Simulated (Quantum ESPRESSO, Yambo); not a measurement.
# BiOCl (P4/nmm): changed settings of a GW run in Yambo

What do changed inputs do to GW on BiOCl (P4/nmm)?

Calculated with Yambo 5.3.0; PBEsol and many-body steps on it, plane waves.

## 1. The starting structure

The structure is tetragonal, space group P4/nmm (No. 129). Conventional cell: a = 3.886 Å, b = 3.886 Å, c = 7.349 Å, α = 90.00°, β = 90.00°, γ = 90.00°. Nearest to Bi lie 4 O at 2.31 Å and 4 Cl at 3.06 Å. Cl has 4 Bi at 3.06 Å nearest. Nearest to O lie 4 Bi at 2.31 Å. Farther neighbours and most contacts between anions are not listed.

Coordinates:

```
Bi Cl O
1.0
     3.88551    0.00000    0.00000
     0.00000    3.88551    0.00000
     0.00000    0.00000    7.34890
Bi Cl O
2 2 2
Direct
  0.50000 0.00000 0.32904
  0.00000 0.50000 0.67096
  0.00000 0.50000 0.14720
  0.50000 0.00000 0.85280
  0.00000 0.00000 0.50000
  0.50000 0.50000 0.50000
```

The cell and positions come from the Crystallography Open Database and are kept as given unless a step says otherwise. Spin-orbit coupling is left out unless a step names it.

## 2. Base

This step: Yambo 5.3.0; G0W0 on PBEsol, plane waves, norm-conserving pseudopotentials.

G0W0 replaces the xc potential by the self-energy, built once from these orbitals. Only a window of levels is corrected, while the sums run over the empty bands that the input names.

Input file gw2.in:

```
HF_and_locXC
gw0
dyson
ppa
em1d
rim_cut
RandQpts= 1000000
RandGvec= 1 RL
EXXRLvcs= 76 Ry
VXCRLvcs= 304 Ry
Chimod= "HARTREE"
% BndsRnXp
 1 | 171 |
%
NGsBlkXp= 9 Ry
% LongDrXp
 1 | 1 | 1 |
%
% GbndRnge
 1 | 171 |
%
DysSolver= "n"
ExtendOut
PPAPntXp= 27.21138 eV
% QPkrange
 6 | 6 | 35 | 38 |
 2 | 2 | 35 | 38 |
 1 | 1 | 35 | 38 |
%
```

Started as:

```console
> OMP_NUM_THREADS=1 mpirun -n 4 yambo -F gw2.in -J gw2 -C gw2 > gw2.log
```

The program printed:

```text
 Yambo, version 5.3.0

 [02] CORE Variables Setup
 =========================

  [... cell, symmetries and grids as in the set-up ...]

  [02.05] Energies & Occupations
  ==============================

  [X] === General ===
  [X] Electronic Temperature                        :  0.000000  0.000000 [eV K]
  [X] Bosonic    Temperature                        :  0.000000  0.000000 [eV K]
  [X] Finite Temperature mode                       : no
  [X] El. density                                   :  0.64895E+24 [cm-3]
  [X] Fermi Level                                   :  8.891356 [eV]

  [X] === Gaps and Widths ===
  [X] Conduction Band Min                           :  2.626958 [eV]
  [X] Valence Band Max                              :  0.000000 [eV]
  [X] Filled Bands                                  :   36
  [X] Empty Bands                                   :    37   367
  [X] Direct Gap                                    :  2.930673 [eV]
  [X] Direct Gap localized at k                     :  2
  [X] Indirect Gap                                  :  2.626958 [eV]
  [X] Indirect Gap between kpts                     :   6   2
  [X] Last valence band width                       :  0.695910 [eV]
  [X] 1st conduction band width                     :  2.003322 [eV]

 [03] Transferred momenta grid and indexing
 ==========================================

 IBZ Q-points                                      :  12
 BZ  Q-points                                      :   32

 K/Q-points units:
 rlu = crystal or reduced units; cc = cartesian coordinates; iku = interal k-units

 Q [ 1]         [rlu]:  0.000000  0.000000  0.000000
 Q [ 2]         [rlu]:  0.000000  0.000000 -0.500000
 Q [ 3]         [rlu]:  0.000000  0.250000  0.000000
 Q [ 4]         [rlu]:  0.000000  0.250000 -0.500000
 Q [ 5]         [rlu]:  0.000000 -0.500000  0.000000
 Q [ 6]         [rlu]:  0.000000 -0.500000 -0.500000
 Q [ 7]         [rlu]:  0.250000  0.250000  0.000000
 Q [ 8]         [rlu]:  0.250000  0.250000 -0.500000
 Q [ 9]         [rlu]:  0.250000 -0.500000  0.000000
 Q [10]         [rlu]:  0.250000 -0.500000 -0.500000
 Q [11]         [rlu]: -0.500000 -0.500000  0.000000
 Q [12]         [rlu]: -0.500000 -0.500000 -0.500000

 [04] Coloumb potential Random Integration (RIM)
 ===============================================

  [04.01] RIM initialization
  ==========================

  * Diagonal components only detected *

  8 x (sBL volume)        :  0.082826 [a.u.]
  sBZ random points       :  1000000
  Points outside the sBZ  :   7992674
  RL volume               :  0.331302 [a.u.]
  Integrated volume       :  0.331606 [a.u.]

  [04.02] RIM integrals
  =====================

  Gamma point sphere radius             :  0.079069 [a.u.]
  Points outside the sphere             :   799840
  [Int_sBZ(q=0) 1/q^2]*(Vol_sBZ)^(-1/3) =:  7.675753
                                 should be <:  7.795600

  Summary of Coulomb integrals for non-metallic bands |Q|[au] RIM/Bare

  Q [1] 0.100000E-4 0.984626 * Q [3] 0.213931 1.039573
  Q [2] 0.226219 1.071722 * Q [7] 0.302544 1.044481
  Q [4] 0.311354 1.052616 * Q [8] 0.377767 1.036265
  Q [5] 0.427861 1.016490 * Q [9] 0.478363 1.015688
  Q [6] 0.483984 1.017078 * Q [10] 0.529156 1.015087
  Q [11] 0.605087 1.009990 * Q [12] 0.645992 1.009529

 [WARNING] [Xp] User bands 1-171 break level degeneracy

 [05] Dipoles
 ============

  [05.01] Setup: observables and procedures
  =========================================

  [WARNING] [x,Vnl] slows the Dipoles computation. To neglect it rename the ns.kb_pp file

 [06] Dynamic Dielectric Matrix (PPA)
 ====================================

 [WR./gw2//ndb.pp]---------------------------------------------------------------
  Brillouin Zone Q/K grids (IBZ/BZ)                :   12   32   12   32
  RL vectors                                       :  10253 [WF]
  Coulomb cutoff potential                         : none
  Electronic Temperature                           :  0.000000 [K]
  Bosonic    Temperature                           :  0.000000 [K]
  PPA    diel. fun.  energies                      : Perdew, Burke & Ernzerhof SOL(X)+Perdew, Burke & Ernzerhof SOL(C)
  wavefunctions                                    : Perdew, Burke & Ernzerhof SOL(X)+Perdew, Burke & Ernzerhof SOL(C)
  Global Gauge                                     : length
  X matrix size                                    :   353
  X band range                                     :    1  171
  X e/h energy range                               : -1.000000 -1.000000 [eV]
  X Time ordering                                  : R
  X Hxc Kernel                                     : HARTREE
  X Drude frequency                                :  0.000000  0.000000
  X poles                                          :  100.0000 [o/o]
  RL vectors in the sum                            :  10253
  [r,Vnl] included                                 : yes
  Field direction                                  :  0.577350E-5  0.577350E-5  0.577350E-5
  BZ energy Double Grid                            : no
  BZ energy DbGd points                            : 0
  BZ Q point size factor                           : -1.000000
  X Optical Averaged directions                    : none

 [07] Local Exchange-Correlation + Non-Local Fock
 ================================================

 [VXC] Plane waves :   67045
 [EXS] Plane waves :   8371

 QP @ state[ 1 ] K range:  1  2
 QP @ state[ 1 ] b range:   35   38
 QP @ state[ 2 ] K range:   6   6
 QP @ state[ 2 ] b range:   35   38

 [xc] Functional : Perdew, Burke & Ernzerhof SOL(X)+Perdew, Burke & Ernzerhof SOL(C)
 [xc] LIBXC used to calculate xc functional
  PP Number of Atomic Species                      :  3
  NLCC RL compoments                               :   67045
  PP Number of Atomic Species                      :  3
  NLCC RL compoments                               :   67045

 [xc] E_xc :  -46.39211 [Ha]
      E_xc :  -92.78422 [Ry]

  Local XC kind (lXC) : Perdew, Burke & Ernzerhof SOL(X)+Perdew, Burke & Ernzerhof SOL(C)
  Non-Local XC kind (nlXC) : Hartree-Fock

  Corrections @ K [1] :  [eV]
 <35|nlXC|35> = -19.10003 -0.10278E-18 <35|lXC|35> = -15.05437  0.000000
 <36|nlXC|36> = -20.13188  0.47220E-17 <36|lXC|36> = -16.68752  0.37763E-15
 <37|nlXC|37> = -9.173246  0.38753E-18 <37|lXC|37> = -13.26145 -0.18882E-15
 <38|nlXC|38> = -9.134429  0.83239E-18 <38|lXC|38> = -13.21543  0.000000

  Corrections @ K [2] :  [eV]
 <35|nlXC|35> = -22.10227 -0.14217E-16 <35|lXC|35> = -18.15270  0.94408E-16
 <36|nlXC|36> = -18.55190 -0.18828E-16 <36|lXC|36> = -14.79486 -0.94408E-16
[...]
Corrections @ K [6] :  [eV]
[...]
<36|nlXC|36> = -19.65600  0.27951E-17 <36|lXC|36> = -16.34248 -0.47204E-16
 <37|nlXC|37> = -9.315916  0.12012E-17 <37|lXC|37> = -13.49397  0.47204E-16
 <38|nlXC|38> = -9.315919  0.63180E-18 <38|lXC|38> = -13.49397 -0.18882E-15

 [08] Dyson equation: Newton solver
 ==================================

  [08.01] G0W0 (W PPA)
  ====================

  [  GW  ] Bands range     :    1  171
  [GW/PPA] G damping       :  0.100000 [eV]

  QP @ state[ 1 ] K range:  1  2
  QP @ state[ 1 ] b range:   35   38
  QP @ state[ 2 ] K range:   6   6
  QP @ state[ 2 ] b range:   35   38

   Sc/G bands                                       :    1  171
   Sc/G damping                                     :  0.100000 ev
   Sc bands terminator                              : no
   Sx RL components                                 :   8371

   QP @ state[ 1 ] K range                          :  1  2
   QP @ state[ 1 ] b range                          :   35   38
   QP @ state[ 2 ] K range                          :   6   6
   QP @ state[ 2 ] b range                          :   35   38
   GF energies kind                                 : Perdew, Burke & Ernzerhof SOL(X)+Perdew, Burke & Ernzerhof SOL(C)
   GF WF`s kind                                     : Perdew, Burke & Ernzerhof SOL(X)+Perdew, Burke & Ernzerhof SOL(C)
   Xs energies kind                                 : Perdew, Burke & Ernzerhof SOL(X)+Perdew, Burke & Ernzerhof SOL(C)
   Xs WF`s kind                                     : Perdew, Burke & Ernzerhof SOL(X)+Perdew, Burke & Ernzerhof SOL(C)

 [11] Game Over & Game summary
```

Elapsed: 6.3 min, on 4 MPI ranks of Arm Neoverse V2, shared host; peak memory 3.4 GiB.

Numbers from this step:

- G0W0 gap on the points computed: 3.755 eV
- starting gap on the mesh: 2.627 eV
- k of the valence top: 0, -0.5, -0.5
- k of the conduction bottom: 0, 0, -0.5
- least direct G0W0 gap on the computed points: 3.771 eV
- Z at the valence top: 0.7934
- Z at the conduction bottom: 0.8335

The gap on the mesh goes from 2.63 eV to 3.75 eV, a correction of +1.13 eV.

## 3. Core charge in Vxc

gw6.in, as its differences from gw2.in of step 2:

```diff
@@ -29 +29,2 @@
 %
+UseNLCC
```

Started as:

```console
> OMP_NUM_THREADS=1 mpirun -n 4 yambo -F gw6.in -J gw6,gw2_W -C gw6 > gw6.log
```

The program printed:

```text
 Yambo, version 5.3.0

 [02] CORE Variables Setup
 =========================

  [... cell, symmetries and grids as in the set-up ...]

  [02.05] Energies & Occupations
  ==============================

  [X] === General ===
  [X] Electronic Temperature                        :  0.000000  0.000000 [eV K]
  [X] Bosonic    Temperature                        :  0.000000  0.000000 [eV K]
  [X] Finite Temperature mode                       : no
  [X] El. density                                   :  0.64895E+24 [cm-3]
  [X] Fermi Level                                   :  8.891356 [eV]

  [X] === Gaps and Widths ===
  [X] Conduction Band Min                           :  2.626958 [eV]
  [X] Valence Band Max                              :  0.000000 [eV]
  [X] Filled Bands                                  :   36
  [X] Empty Bands                                   :    37   367
  [X] Direct Gap                                    :  2.930673 [eV]
  [X] Direct Gap localized at k                     :  2
  [X] Indirect Gap                                  :  2.626958 [eV]
  [X] Indirect Gap between kpts                     :   6   2
  [X] Last valence band width                       :  0.695910 [eV]
  [X] 1st conduction band width                     :  2.003322 [eV]

 [03] Transferred momenta grid and indexing
 ==========================================

 IBZ Q-points                                      :  12
 BZ  Q-points                                      :   32

 K/Q-points units:
 rlu = crystal or reduced units; cc = cartesian coordinates; iku = interal k-units

 Q [ 1]         [rlu]:  0.000000  0.000000  0.000000
 Q [ 2]         [rlu]:  0.000000  0.000000 -0.500000
 Q [ 3]         [rlu]:  0.000000  0.250000  0.000000
[...]
Q [ 8]         [rlu]:  0.250000  0.250000 -0.500000
 Q [ 9]         [rlu]:  0.250000 -0.500000  0.000000
 Q [10]         [rlu]:  0.250000 -0.500000 -0.500000
 Q [11]         [rlu]: -0.500000 -0.500000  0.000000
 Q [12]         [rlu]: -0.500000 -0.500000 -0.500000

 [04] Coloumb potential Random Integration (RIM)
 ===============================================

 Summary of Coulomb integrals for non-metallic bands |Q|[au] RIM/Bare

 Q [1] 0.100000E-4 0.984626 * Q [3] 0.213931 1.039573
 Q [2] 0.226219 1.071722 * Q [7] 0.302544 1.044481
 Q [4] 0.311354 1.052616 * Q [8] 0.377767 1.036265
 Q [5] 0.427861 1.016490 * Q [9] 0.478363 1.015688
 Q [6] 0.483984 1.017078 * Q [10] 0.529156 1.015087
 Q [11] 0.605087 1.009990 * Q [12] 0.645992 1.009529

 [WARNING] [Xp] User bands 1-171 break level degeneracy

 [05] Dipoles
 ============

  [05.01] Setup: observables and procedures
  =========================================

 [06] Dynamic Dielectric Matrix (PPA)
 ====================================

   Sc/G bands                                       :    1  171
   Sc/G damping                                     :  0.100000 ev
   Sc bands terminator                              : no
   Sx RL components                                 :   8371

   QP @ state[ 1 ] K range                          :  1  2
   QP @ state[ 1 ] b range                          :   35   38
   QP @ state[ 2 ] K range                          :   6   6
   QP @ state[ 2 ] b range                          :   35   38
   GF energies kind                                 : Perdew, Burke & Ernzerhof SOL(X)+Perdew, Burke & Ernzerhof SOL(C)
   GF WF`s kind                                     : Perdew, Burke & Ernzerhof SOL(X)+Perdew, Burke & Ernzerhof SOL(C)
   Xs energies kind                                 : Perdew, Burke & Ernzerhof SOL(X)+Perdew, Burke & Ernzerhof SOL(C)
   Xs WF`s kind                                     : Perdew, Burke & Ernzerhof SOL(X)+Perdew, Burke & Ernzerhof SOL(C)

 [11] Game Over & Game summary
```

Run time: 70 s. Hardware: 4 MPI ranks; peak memory 3.3 GiB.

Numbers from this step:

```yaml
g0w0_gap_on_the_points_computed: 3.648 eV
starting_gap_on_the_mesh: 2.627 eV
k_of_the_valence_top: 0, -0.5, -0.5
k_of_the_conduction_bottom: 0, 0, -0.5
least_direct_g0w0_gap_on_the_computed_points: 3.772 eV
z_at_the_valence_top: 0.7934
z_at_the_conduction_bottom: 0.8335
```

Against G0W0 in Yambo (4×4×2 mesh, 171 bands, screening to 122.5 eV, Godby-Needs plasmon pole), the gap moves by −0.107 eV.

(Part 1 of 2 ends here.)

[Paths, hosts, dates, memory and timing lines, banners, echoed tables and standing remarks are left out of the program output.]

[Logs are printed without paths, hosts, clocks, repeated set-up lines and the standing remarks that a program may print on its own settings, such as how far it seeks lower states.]

[Runs of the session that timed out or met a known fault of the program may be left out.]

[Hosts, paths, dates, database ids (printed as entryN), source tags and the programs' standing remarks are cut or masked in the printed files.]

[This study's Quantum ESPRESSO runs used version 7.5.]
